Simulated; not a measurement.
# LaTiO3 (Pm-3m): a soft mode frozen in, part 3 of 3

Aim: this structure of LaTiO3 (Pm-3m) is to be tested for unstable modes, and one is followed downhill.

DFT PBEsol, scalar-relativistic, plane waves, PAW; PAW set soft_1.

So far. Step 4 (The mode frozen in, largest atomic shift 0.32 Å): The run ends at a pressure of 1.26 GPa, with forces up to 0.041 eV/Å. Step 5 (Energy along the mode, all amplitudes (two of the runs …): The lowest of the steps tried is at 0.32 Å, 19.4 meV/atom below the parent; the bottom of the well need not coincide with a step.

## 7. The new phase in its own primitive cell

The relaxed structure is symmetrised, reduced to its primitive cell and relaxed tightly, as its phonons need.

input.yaml

```yaml
crystal:
  lattice:
    - [2.7847414224, 1.6077712099, 4.4578856204]
    - [-2.7847414224, 1.6077712099, 4.4578856204]
    - [0.0, -3.2155424197, 4.4578856204]
  atoms:
    - { symbol: La, position: [0.75, 0.75, 0.75] }
    - { symbol: La, position: [0.25, 0.25, 0.25] }
    - { symbol: Ti, position: [0.5, 0.5, 0.5] }
    - { symbol: Ti, position: [0.0, 0.0, 0.0] }
    - { symbol: O, position: [0.1919684938, 0.75, 0.3080315062] }
    - { symbol: O, position: [0.8080315062, 0.25, 0.6919684938] }
    - { symbol: O, position: [0.75, 0.3080315062, 0.1919684938] }
    - { symbol: O, position: [0.25, 0.6919684938, 0.8080315062] }
    - { symbol: O, position: [0.6919684938, 0.8080315062, 0.25] }
    - { symbol: O, position: [0.3080315062, 0.1919684938, 0.75] }
kpoints:
  mp_grid: { grid: [9, 9, 9] }
hamiltonian:
  xc: pbesol
  pseudopotentials: { kind: paw, paw: { folder: soft_1 }, xc_functional: pbe }
scf:
  occupations: { method: methfessel_paxton, width: 0.2 }
output:
  forces: true
  stress: true
  eigenvalues: true
relax:
  adjacent_minimum: "off"
  f_tol: 0.001
  max_steps: 60
  cell: { stress_tol: 0.01 }
```

Run with:

```sh
$ dft run input.yaml --threads 4 --pin off --max-ram 10240MiB --backend cpu --events-out ev --progress --plain --runs-dir out
```

Numbers of over 12 decimals in the logs are rounded to 6 here.

What it wrote:

```text
[...]
Crystal: 10 atoms, lattice volume = 119.754 Å³
Basis set: ecut = 420 eV, 2331 PW (Γ), exchange–correlation on 80×80×80 points (8 copies of the dense FFT grid, shifted against one another)
Bands: 51, of which v1, the nominal top of the filled ones, is band 41 counted from 1 (40 counted from 0)
Symmetry: 12 space group operations
[...]
k-points: 85 of 729
[...]
- { symbol: Ti, position: [0.5, 0.5, 0.500000] }
    - { symbol: Ti, position: [0.0, 0.0, 0.0] }
    - { symbol: O, position: [0.191968, 0.75, 0.308032] }
    - { symbol: O, position: [0.808032, 0.250000, 0.6919684938] }
    - { symbol: O, position: [0.75, 0.3080315062, 0.191968] }
    - { symbol: O, position: [0.250000, 0.691968, 0.808032] }
    - { symbol: O, position: [0.6919684938, 0.8080315062, 0.250000] }
    - { symbol: O, position: [0.308032, 0.191968, 0.750000] }
[key lines of the parts left out:]
SCF converged after 6 iterations
Free energy (F): -20653.604164 eV
Fermi energy:    15.338385 eV
P = ⅓ Tr σ = -0.0020 GPa (-0.020 kbar)
```

Wall time 11 s (4 threads of Intel Xeon 6975P-C (Granite Rapids), shared host); peak memory 0.91 GiB; 42 s of CPU time.

Little changed from the start: no atom moved by 0.005 Å and no cell edge by 0.1 %.

This step gave:

```
pressure : -0.001976 GPa
```

The largest force component left is 0.37 meV/Å and the pressure is -0.002 GPa, within the tolerances set. The cell now holds 11.98 Å³/atom.

## 8. Modes of the new phase, k-mesh 9×9×9

A relaxed structure may still be a saddle point, so its zone-centre modes are computed. No field response is asked, since the mesh shows no gap.

input.yaml, as its differences from that of step 7:

```diff
@@ -24,9 +24,4 @@
 output:
-  forces: true
-  stress: true
   eigenvalues: true
-relax:
-  adjacent_minimum: "off"
-  f_tol: 0.001
-  max_steps: 60
-  cell: { stress_tol: 0.01 }
+phonons:
+  method: dfpt
```

What it wrote:

```text
Engine: dft, x86_64-unknown-linux-gnu
Pseudopotentials: kind: paw
Pseudopotential: La, paw, valence charge 11, recommended cutoff 420 eV (normal), soft_1/La.paw
Pseudopotential: Ti, paw, valence charge 12, recommended cutoff 420 eV (normal), soft_1/Ti.paw
Pseudopotential: O, paw, valence charge 6, recommended cutoff 420 eV (normal), soft_1/O.paw
Functional definition: PBEsol
  exchange = pbesol_x
  correlation = pbesol_c
Crystal: 10 atoms, lattice volume = 119.754 Å³
Basis set: ecut = 420 eV, 2331 PW (Γ), exchange–correlation on 80×80×80 points (8 copies of the dense FFT grid, shifted against one another)
Bands: 51, of which v1, the nominal top of the filled ones, is band 41 counted from 1 (40 counted from 0)
Symmetry: 12 space group operations
k-points: 365 of 729 (irreducible under 1 space group operation, time reversal used)
Non-local potential: La, projectors of the file, l = 0: 3, l = 1: 2, l = 2: 2, l = 3: 3
Non-local potential: Ti, projectors of the file, l = 0: 3, l = 1: 2, l = 2: 3, l = 3: 1
Non-local potential: O, projectors of the file, l = 0: 2, l = 1: 2, l = 2: 1
PAW form: soft (Blöchl's): semilocal exchange-correlation on the pseudo side does not see the compensation charge
PAW frozen core: La, regenerated for the run's functional, and the local potential with it (the file was generated under x = pbe(κ = 0.804, μ = 0.219515), c = pbe(β = 0.066725))
PAW frozen core: Ti, regenerated for the run's functional, and the local potential with it (the file was generated under x = pbe(κ = 0.804, μ = 0.219515), c = pbe(β = 0.066725))
PAW frozen core: O, regenerated for the run's functional, and the local potential with it (the file was generated under x = pbe(κ = 0.804, μ = 0.219515), c = pbe(β = 0.066725))
PAW one-centre angular grid: La, 590 points (default); XC on 64 Gauss nodes
PAW one-centre angular grid: Ti, 590 points (default); XC on 64 Gauss nodes
PAW one-centre angular grid: O, 110 points (default); XC on 64 Gauss nodes
Initial density: superposition of atomic densities (chi_scale 0.1, normalization cell, long waves kept (reshape's long-wave potential 0.00 eV rms))
Initial wavefunctions: pseudopotential atomic-orbital guess
Functional: x = pbesol(κ = 0.804, μ = 0.123457), c = pbesol(β = 0.046)
SCF iter   1: F=—  HF=-20654.042991 eV  |F-HF|=—  |Δ(HF+E_count)|=         —  Δρ=6.49e-2  dr2=4.59e0  ethr=3.10e-3  ⟨swp⟩=4.5  Hψ=129078  notcnv=0
automatic band count: the SCF goes on with 61 bands, as 51 were too few: the levels above may hold too much charge
preconditioner: auto → Kerker (q_TF=auto, 2.561 Å⁻¹)  [metal: Δε(μ)=0.003 eV  Ē_g=11.010 eV  σ=0.200 eV  W_gap=0.01  n_scr=26 (ndim 8)  ℏωp=26.7 eV  f_vac=0.000  D(μ)=7.27/eV (n_scr^D=64)]
SCF iter   2: F=—  HF=-20653.769495 eV  |F-HF|=—  |Δ(HF+E_count)|=   2.73e-1  S|Δr|=    0.00e0  Δρ=3.31e-2  dr2=1.67e0  ethr=3.10e-3  ⟨swp⟩=2.1  Hψ=39075  notcnv=0  defer=220
SCF iter   3: F=—  HF=-20653.708386 eV  |F-HF|=—  |Δ(HF+E_count)|=   6.11e-2  S|Δr|=    0.00e0  Δρ=1.86e-2  dr2=6.24e-1  ethr=2.04e-3  ⟨swp⟩=2.0  Hψ=25625  notcnv=0  defer=223
SCF iter   4: F=—  HF=-20653.618001 eV  |F-HF|=—  |Δ(HF+E_count)|=   9.04e-2  S|Δr|=    0.00e0  Δρ=6.26e-3  dr2=6.54e-2  ethr=7.61e-4  ⟨swp⟩=2.2  Hψ=30028  notcnv=0  defer=335
SCF iter   5: F=—  HF=-20653.605481 eV  |F-HF|=—  |Δ(HF+E_count)|=   1.25e-2  S|Δr|=    0.00e0  Δρ=1.90e-3  dr2=6.72e-3  ethr=7.97e-5  ⟨swp⟩=2.1  Hψ=39023  notcnv=0  defer=344
SCF iter   6: F=—  HF=-20653.604200 eV  |F-HF|=—  |Δ(HF+E_count)|=   1.28e-3  S|Δr|=    0.00e0  Δρ=4.72e-4  dr2=3.70e-4  ethr=8.20e-6  ⟨swp⟩=2.4  Hψ=33957  notcnv=0  defer=344
SCF iter   7: F=—  HF=-20653.604160 eV  |F-HF|=—  |Δ(HF+E_count)|=   4.01e-5  S|Δr|=    0.00e0  Δρ=1.07e-4  dr2=1.30e-5  ethr=4.52e-7  ⟨swp⟩=2.4  Hψ=33557  notcnv=0  defer=344
SCF iter   8: F=—  HF=-20653.604164 eV  |F-HF|=—  |Δ(HF+E_count)|=   3.69e-6  S|Δr|=    0.00e0  Δρ=2.31e-5  dr2=6.02e-7  ethr=1.59e-8  ⟨swp⟩=2.0  Hψ=35455  notcnv=0  defer=344
SCF iter   9: F=—  HF=-20653.604164 eV  |F-HF|=—  |Δ(HF+E_count)|=   3.73e-7  S|Δr|=    0.00e0  Δρ=5.70e-6  dr2=5.08e-8  ethr=7.34e-10  ⟨swp⟩=2.3  Hψ=38298  notcnv=0  defer=344
SCF iter  10: F=—  HF=-20653.604164 eV  |F-HF|=—  |Δ(HF+E_count)|=   1.06e-9  S|Δr|=    0.00e0  Δρ=1.10e-6  dr2=1.20e-9  ethr=6.20e-11  ⟨swp⟩=2.6  Hψ=34323  notcnv=0  defer=350
SCF iter  11: F=—  HF=-20653.604164 eV  |F-HF|=—  |Δ(HF+E_count)|=  2.07e-10  S|Δr|=    0.00e0  Δρ=2.55e-7  dr2=7.15e-11  ethr=1.47e-12  ⟨swp⟩=2.1  Hψ=33319  notcnv=0  defer=350
SCF iter  12: F=-20653.604164 eV  HF=-20653.604164 eV  |F-HF|=7.28e-12  |Δ(HF+E_count)|=  1.46e-11  S|Δr|=    0.00e0  Δρ=7.96e-8  dr2=6.44e-12  ethr=1.00e-12  ⟨swp⟩=12.9  Hψ=110036  notcnv=0
SCF 1 converged in 12 iterations: F = -20653.604164 eV  dr2 = 6.44e-12
[...]
DFPT response loops at Γ: preconditioner auto → Kerker (q_TF=auto, 2.561 Å⁻¹) (partly filled bands, converged f_vac=0.000); β = 1.00, the filter's whole step (`scf.mixing.beta` (0.50) is not read by the response loops under this deck's `scf.mixing.preconditioner`; to damp them name `kerker` or `kerker_dos`, under which they read `scf.mixing.beta`, and type it under 1.00, their step now; both keys bind the ground state too); Broyden in place of MSR1
```

Elapsed: 3 min, on 4 threads; peak memory 7.1 GiB.

The run was cut off at the time limit after its SCF cycle had converged; no result of it is taken.

The program's message: “Warning:”

## 9. Outcome

```
unstable mode of the parent                                                      : q = (-0.5, -0.5, -0.5), 146i cm⁻¹
depth at the lowest point sampled                                                : 19.4 meV/atom
largest atomic shift at that point                                               : 0.32 Å
space group reached (within 0.01 Å)                                              : R-3c
energy gained over the parent (first relaxation, on the mesh of the frozen mode) : 21.0 meV/atom
volume per atom, phase reached                                                   : 12.0 Å³
```

Along this mode the structure falls into R-3c, 21.0 meV/atom below the parent. At the parent's cell the well is 19.45 meV/atom deep on the steps tried, with its lowest point at a shift of 0.32 Å. Relaxing atoms and cell changes the gain by +1.51 meV/atom against the lowest step (energies at zero smearing). The modes of the phase reached were not computed on this path. Of the 2 patterns followed to their end from this parent, this one ends 0.831 meV/atom above the lowest, I4/mcm. Another end point lies within 1 meV/atom; how such a difference moves with mesh and cutoff was not tested. Each path keeps the symmetry of its pattern, so a lower phase may lie along a pattern not tried. With no gap, or one that is small against the smearing, the frequencies hang on the k mesh and the smearing, most of all near Kohn anomalies. The phonon runs are without spin polarisation, although the cell has an odd electron count. Spin-orbit coupling is left out, which can matter for the heavy elements here. The PAW files were made for PBE and serve the other functionals too. A phonon run warned that its eigensolver left some bands unconverged in a pass.

[Logs are printed without paths, hosts, clocks, repeated set-up lines and the standing remarks that a program may print on its own settings, such as how far it seeks lower states.]

[Hosts, paths, dates, database ids (printed as entryN), source tags and the programs' standing remarks are cut or masked in the printed files.]
